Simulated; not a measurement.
# The complex V_N-Sr_Al in AlN (P6_3mc) at charge +2, part 2 of 2

Aim: the structure, spin and electronic states of V_N-Sr_Al in AlN (P6_3mc) with charge +2. The model is a cell of 72 host atoms with 1 site emptied and Sr put on another atom's site.

Plane-wave PAW DFT, r2SCAN; relaxation and single points of a defect supercell at fixed charge in a uniform background.

So far: The starting structure; Geometry, r2SCAN.

## Step 2: Geometry, r2SCAN (continued)

Level of this step: plane-wave PAW DFT, r2SCAN; relaxation of all atoms of a defect supercell at fixed charge in a uniform background; PAW set soft_1.

Step by step:

```csv
step,energy less that of the first step (eV),largest force component (eV/Å)
1,0.0000,10.5075
2,-6.0535,4.5131
3,-8.1155,0.7800
4,-8.2921,0.5070
5,-8.4103,0.4433
6,-8.4785,0.2485
7,-8.4671,0.5572
8,-8.5085,0.0967
9,-8.4968,0.3366
10,-8.5127,0.0178
```

Relaxation steps 7, 9 were tried and not accepted.

The atoms that moved most (Å, from the sites as typed, ahead of the random displacement, the mean shift of all atoms taken out):

```csv
atom,dx,dy,dz,length
Al33,0.001,-0.001,-0.705,0.705
Sr57,-0.294,-0.150,-0.202,0.387
N66,-0.019,0.300,-0.117,0.323
N63,-0.019,-0.012,0.297,0.298
N58,0.226,-0.153,-0.110,0.294
N38,-0.018,-0.008,0.224,0.225
Al34,-0.192,0.030,0.109,0.223
Al26,-0.064,-0.184,0.108,0.223
```

The largest force component ends at 0.0178 eV/Å, within the tolerance of 0.02 eV/Å. The energy fell by 8.51 eV, counted from the randomly displaced start.

Neighbours of the ideal centre at the end:

```csv
atom,distance (Å)
Sr57,0.576
Al34,2.597
Al26,2.600
N63,2.643
N58,2.658
N66,2.683
N59,2.906
Al33,3.032
Al36,3.074
```

## Step 3: Single point

The relaxed structure is kept and the sampling changed to a 2×2×2 shifted mesh. This run also reports how far each state near the gap is spread, and the spin density at the nuclei.

The sampling is now a 2×2×2 shifted mesh.

qp2_M2.point/input.yaml reads:

```yaml
crystal:
  checkpoint: "../qp2_M2.relax.run"
  host: checkpoint
total_charge: 2
basis:
  ecutwfc: 500
  xc_grid: 2
hamiltonian:
  xc: r2scan
  pseudopotentials: { kind: paw, paw: { folder: soft_1 } }
kpoints:
  mp_grid: { grid: [2, 2, 2], shift: [0.5, 0.5, 0.5] }
magnetization:
  spin_polarized: true
  initial_magnetization: 2
  spin_locking: { lock_magnetization: hard }
scf:
  occupations: { method: fermi_dirac, width: 0.01 }
  max_iter: 60
output:
  forces: true
  eigenvalues: true
  charged_corrections:
    epsilon: [4.49, 4.49, 4.72]
    static_epsilon: [8.15, 8.15, 9.65]
    defect_position: [0.666667, 0.5, 0.47]
  eigenstates: { localisation: true }
  populations: true
  efg: {}
checkpoint:
  read: "../qp2_M2.relax.run"
  write: "../qp2_M2.point.run"
  compress: false
  write_wavefunctions: false
  write_every: 100000
```

On the command line:

```bash
$ dft run input.yaml --threads 4 --pin off --max-ram 15073MiB --backend cpu --events-out ev --progress --plain --runs-dir out
```

Numbers of over 12 decimals in the logs are rounded to 6 here.

Log:

```text
[...]
crystal.checkpoint: the structure is that of <dir>, a `relax` run, at its step 10: its result, under r2scan at a charge of 2 e; 71 atoms read, 0 with a starting moment; crystal.structure_sha256 for this input is
Sr: output.efg is read without spin–orbit coupling, which moves field gradients at and beside such atoms by some per cent and up to a factor of two; PAW files take it under magnetization.noncollinear and magnetization.spin_orbit
[...]
Crystal: 71 atoms, lattice volume = 748.907 Å³
Basis set: ecut = 500 eV, 18913 PW (Γ), exchange–correlation on 144×144×150 points (8 copies of the dense FFT grid, shifted against one another)
Bands: 216, of which v1, the nominal top of the filled ones, is band 144 counted from 1 (143 counted from 0)
Symmetry: 1 space group operations
[...]
k-points: 4 of 8 (time reversal used)
[...]
Stability of the state it starts from, as read at its close in the collinear treatment: not read, because the mixer in use, unlike msr1, does not test its closes by its own steps (another_mixer); its run was given moments
Starting moments: Σ|m| = 2 μB on 71 of 71 sites; this step starts from the density that it was given
[...]
SCF iter  11: F=-36063.967598 eV  HF=-36063.967598 eV  |F-HF|=1.12e-8  |Δ(HF+E_count)|=   1.01e-8  Δρ=1.05e-6 (↑1.02e-6 ↓1.05e-6)  dr2=2.06e-8  dr2_τ=1.80e-10  dr2_m=9.28e-10  M=2.000 μB ∫|m|=2.182 μB  ethr=3.47e-11  ⟨swp⟩=7.4  Hψ=6694  notcnv=0
SCF 1 converged in 11 iterations: F = -36063.967598 eV  dr2 = 2.06e-8
[...]
this state was not tested for a lower state beside it, because the mixer in use, unlike msr1, does not test its closes by its own steps (another_mixer; see scf.mixing.algorithm and scf.lower_state_search)
SCF converged after 11 iterations
Magnetization: 2.0000 μB (145.0000 up, 143.0000 down)
Absolute magnetization: 2.1868 μB (∫|ρ↑−ρ↓|, with the PAW one-centre terms)
[...]
Per-site moments (μB) at R_I (Å): [(-0.000175058, 0.774268), (-0.000571905, 0.775397), (0.051780, 0.745144), [... 68 left out ...]
Free energy (F): -36063.967598 eV
[...]
Internal energy: -36063.967598 eV  (E = F + TS)
E sigma→0 (E₀):  -36063.967598 eV
Fermi energy:    7.936694 (↑ 9.790548, ↓ 7.399988) eV
[...]
--- Forces (eV/Å), atoms counted from 1 ---
  atom   1  Al     0.02027847    -0.02385266    -0.03704112
  atom   2  Al    -0.05517938     0.02014408    -0.01603496
  [... 23 atoms left out ...]
  atom  26  Al     0.04460279     0.01895511     0.01613661
  [... 6 atoms left out ...]
  atom  33  Al     0.02882935    -0.02439817    -0.00934577
  atom  34  Al    -0.05228880     0.04125920    -0.01937518
  [... 1 atom left out ...]
  atom  36  Al     0.02876893    -0.01449915    -0.02733438
  [... 5 atoms left out ...]
  atom  42  N      0.03417751    -0.02412065     0.02559662
  [... 14 atoms left out ...]
  atom  57  Sr     0.02621739    -0.04520217     0.03409219
  atom  58  N      0.06270626    -0.03990918     0.01151404
  atom  59  N     -0.05288518     0.00899537    -0.02975768
  [... 3 atoms left out ...]
  atom  63  N     -0.03944191     0.03041485     0.06319626
  [... 2 atoms left out ...]
  atom  66  N     -0.01818392     0.03218371    -0.01804142
  [... 5 atoms left out ...]
  max |Σ_I F_I| component: 1.21e-2 eV/Å
--- PAW observables at the nuclei: V_zz in 10²¹ V/m², potentials from the cell's mean, atoms counted from 1 ---
  [... 50 lines on atoms farther from the defect left out ...]
  atom  26  Al V_zz =    +6.120676   η = 0.3407   by run symmetry: allowed
            electrostatic potential = -1230.543302 V   contact ρ = 10109.758320 e/Å³   contact ρ_s (e/Å³): all electrons +0.820856, valence +0.779939
  [... 12 lines on atoms farther from the defect left out ...]
  atom  33  Al V_zz =    +6.569524   η = 0.0935   by run symmetry: allowed
[...]
atom  34  Al V_zz =    +6.089849   η = 0.3578   by run symmetry: allowed
[...]
atom  36  Al V_zz =    -2.051170   η = 0.7531   by run symmetry: allowed
[...]
atom  42  N  V_zz =    +1.455526   η = 0.5159   by run symmetry: allowed
[...]
atom  57  Sr V_zz =    -5.509279   η = 0.5276   by run symmetry: allowed
[...]
atom  58  N  V_zz =    +3.125886   η = 0.1658   by run symmetry: allowed
[...]
atom  59  N  V_zz =    +0.684176   η = 0.5470   by run symmetry: allowed
[...]
atom  63  N  V_zz =    -1.429468   η = 0.3452   by run symmetry: allowed
[...]
atom  66  N  V_zz =    +4.149169   η = 0.1273   by run symmetry: allowed
[...]
F Makov-Payne    = n/a  (the rows are of the electrons' constant alone; dft place-levels tells what screens the charge)
[...]
--- Band table (eV; the first three rows and the last of 8) ---
[...]
[... further k-points left out ...]
--- Löwdin populations: 71 sites ---
  site symbol       q [e]    m [muB]
     0     Al      1.8279    -0.0030
     1     Al      1.8216    -0.0090
  [... 23 atoms left out ...]
    25     Al      2.0669     0.2772
  [... 6 atoms left out ...]
    32     Al      1.9006     0.0236
    33     Al      2.0705     0.2774
  [... 1 atom left out ...]
    35     Al      1.8936    -0.0039
  [... 5 atoms left out ...]
    41      N      6.0381     0.0161
  [... 14 atoms left out ...]
    56     Sr      8.0946     0.0769
    57      N      6.0345     0.3610
    58      N      6.0551     0.0175
  [... 3 atoms left out ...]
    62      N      6.1501     0.0075
  [... 2 atoms left out ...]
    65      N      6.0018     0.4326
  [... 5 atoms left out ...]
  spilling = 0.009016 (of n_electrons = 288.000000)
```

The job ended after 3.4 min (4 threads of Arm Neoverse V2, shared host; peak memory 4.6 GiB; 13 min of CPU time).

The column dr2 measures how far the density is from self-consistency, as an energy; F and HF (Harris–Foulkes) agree once it is small.

Under r2SCAN at a 2×2×2 shifted mesh the largest force component on this structure is 0.07 eV/Å.

States next to the filling edge at the first k-point, on the run's own zero (eigenstates.tsv). The participation number counts the atoms that a state is spread over, of 71; bands count from 0.

```csv
spin,band,energy (eV),occupation,participation,largest share on,share
down,137,6.568,1.00,41.1,N15,0.04
down,138,6.630,1.00,38.6,N23,0.05
down,139,6.720,1.00,36.2,N54,0.06
down,140,6.755,1.00,34.6,N19,0.06
down,141,7.132,1.00,9.2,N66,0.22
down,142,7.221,1.00,5.9,N63,0.38
down,143,7.596,0.00,5.3,N66,0.30
down,144,10.151,0.00,8.2,Al34,0.22
down,145,12.034,0.00,13.2,Sr57,0.21
down,146,12.107,0.00,10.7,Sr57,0.20
down,147,12.857,0.00,23.8,Sr57,0.17
up,139,6.587,1.00,35.3,N58,0.07
up,140,6.684,1.00,33.6,N58,0.08
up,141,6.736,1.00,32.0,N58,0.09
up,142,6.779,1.00,35.6,N58,0.05
up,143,7.189,1.00,4.1,N63,0.47
up,144,8.292,1.00,8.5,Al34,0.21
up,145,11.343,0.00,7.6,Al26,0.21
up,146,11.734,0.00,11.0,Sr57,0.22
up,147,12.813,0.00,21.6,Sr57,0.18
up,148,12.842,0.00,40.5,Al34,0.07
up,149,12.998,0.00,30.5,Sr57,0.13
```

Under r2SCAN at the first k-point of a 2×2×2 shifted mesh, the highest filled state is spin up, spread over 9 of 71 atoms, and the lowest empty one, 0.70 eV below it, is spin down, spread over 5 of 71 atoms.

Löwdin populations of the atoms near the centre, and their excess over far atoms of the same element, which can also hold differences between inequivalent host sites (the log counts sites from 0):

```csv
atom,distance from the centre (Å),electrons,excess
Sr57,0.58,8.095,-
Al34,2.60,2.070,0.228
Al26,2.60,2.067,0.224
N63,2.64,6.150,0.093
N58,2.66,6.034,-0.023
N66,2.68,6.002,-0.056
N59,2.91,6.055,-0.002
Al33,3.03,1.901,0.058
```

The largest moments in the atoms' spheres: N66 0.29, N58 0.24, N50 0.12, Sr57 0.07, N3 0.05, N11 0.05 μB.

Isotropic hyperfine couplings from the contact spin densities (Fermi contact term with core polarisation, no dipolar part), the largest:

```csv
atom,isotope,distance from the centre (Å),contact spin density (e/Å³),A (MHz)
Al34,27Al,2.60,0.828,71.5
Al26,27Al,2.60,0.821,70.9
Sr57,87Sr,0.58,4.70,-67.7
Al65,27Al,3.30,-0.155,-13.3
Al49,27Al,3.30,-0.137,-11.8
N66,14N,2.68,0.393,9.4
N58,14N,2.66,0.321,7.7
Al64,27Al,3.35,-0.0849,-7.3
Al41,27Al,5.00,0.0792,6.8
Al56,27Al,3.34,-0.0728,-6.3
```

From the caveats of place-levels on the r2SCAN run of this state at a 2×2×2 shifted mesh, each cut to its opening words:

- charge +2 (2 μB): it parts from the run at its places by a charge that spreads by about 2 Å along one vector (1.4 Å or more is wide), by its potential at epsilon [4.49, 4.49, [...]
- charge +2 (2 μB): its alignment with the host at atomic sites is doubtful: the mean over the far sites moves by -0.1092 eV from their farther parts to their nearer, more than [...]
- charge +2 (2 μB): the far atoms show a dipole or second moment of the defect's charge, for which the correction takes or leaves out 0.152 eV: further moments aren't read, and [...]
- charge +2 (2 μB): its moments are held at its close (magnetization.spin_locking), by a field of 0.357 eV a Bohr magneton, and its energy and levels are of the state that this [...]
- charge +2 (2 μB): flagged: stability check not made

## Step 4: Summary of results

```json
{
 "charge": "+2",
 "total moment": "2.00 μB, locked in the input",
 "energy over the lowest state of this charge, uncorrected": "1.66 eV",
 "energy gained in the first finished relaxation of this state as set up": "8.51 eV, from the randomly displaced start",
 "largest displacement from the ideal sites": "0.70 Å",
 "atoms nearest to the centre": "Sr 0.58, Al 2.60, Al 2.60, N 2.64, N 2.66, N 2.68 Å",
 "correction by place-levels, image charge and alignment (r2SCAN)": "1.16 eV",
 "highest filled state at the first k-point": "spin up, spread over 9 of 71 atoms",
 "lowest empty state at the first k-point": "0.70 eV below it, spin down, spread over 5 of 71 atoms",
 "largest contact hyperfine coupling": "71 MHz (27Al, Al34)"
}
```

In words: At charge +2 the cell relaxes by 8.51 eV from its start (a figure that depends in part on that start) in its first finished relaxation; after the last one (r2SCAN) atoms stand up to 0.70 Å from the ideal sites; at the first k-point the highest filled state is spread over 9 of 71 atoms and the lowest empty one lies 0.70 eV below it. place-levels (r2SCAN) holds charge +2 at 0 μB (lowest) and 2 μB (1.69 eV over the lowest), and puts (+3/+2) at -0.26 eV (with band filling) and (+2/+1) at 1.50 eV above the valence top, with a gap of 4.88 eV. Another run of this charge, with another spin or start, lies 1.66 eV lower under r2SCAN at a 2×2×2 shifted mesh, so this is not the ground state. The energy fell by 8.513 eV from the randomly displaced start; against the sites as typed, Al33 ends farthest off, by 0.70 Å, once the mean shift is taken out. Keep in mind: r2SCAN makes the gap too small and tends to spread out bound carriers.

[Logs are printed without paths, hosts, clocks, repeated set-up lines and the standing remarks that a program may print on its own settings, such as how far it seeks lower states.]

[Hosts, paths, dates, database ids (printed as entryN), source tags and the programs' standing remarks are cut or masked in the printed files.]

[A defect's name tells the site on which it was built; relaxed atoms can leave that site.]

[For some hosts the program warned that the k-mesh of the response run may be too coarse for force constants and the static dielectric constant; such warnings are not shown here.]
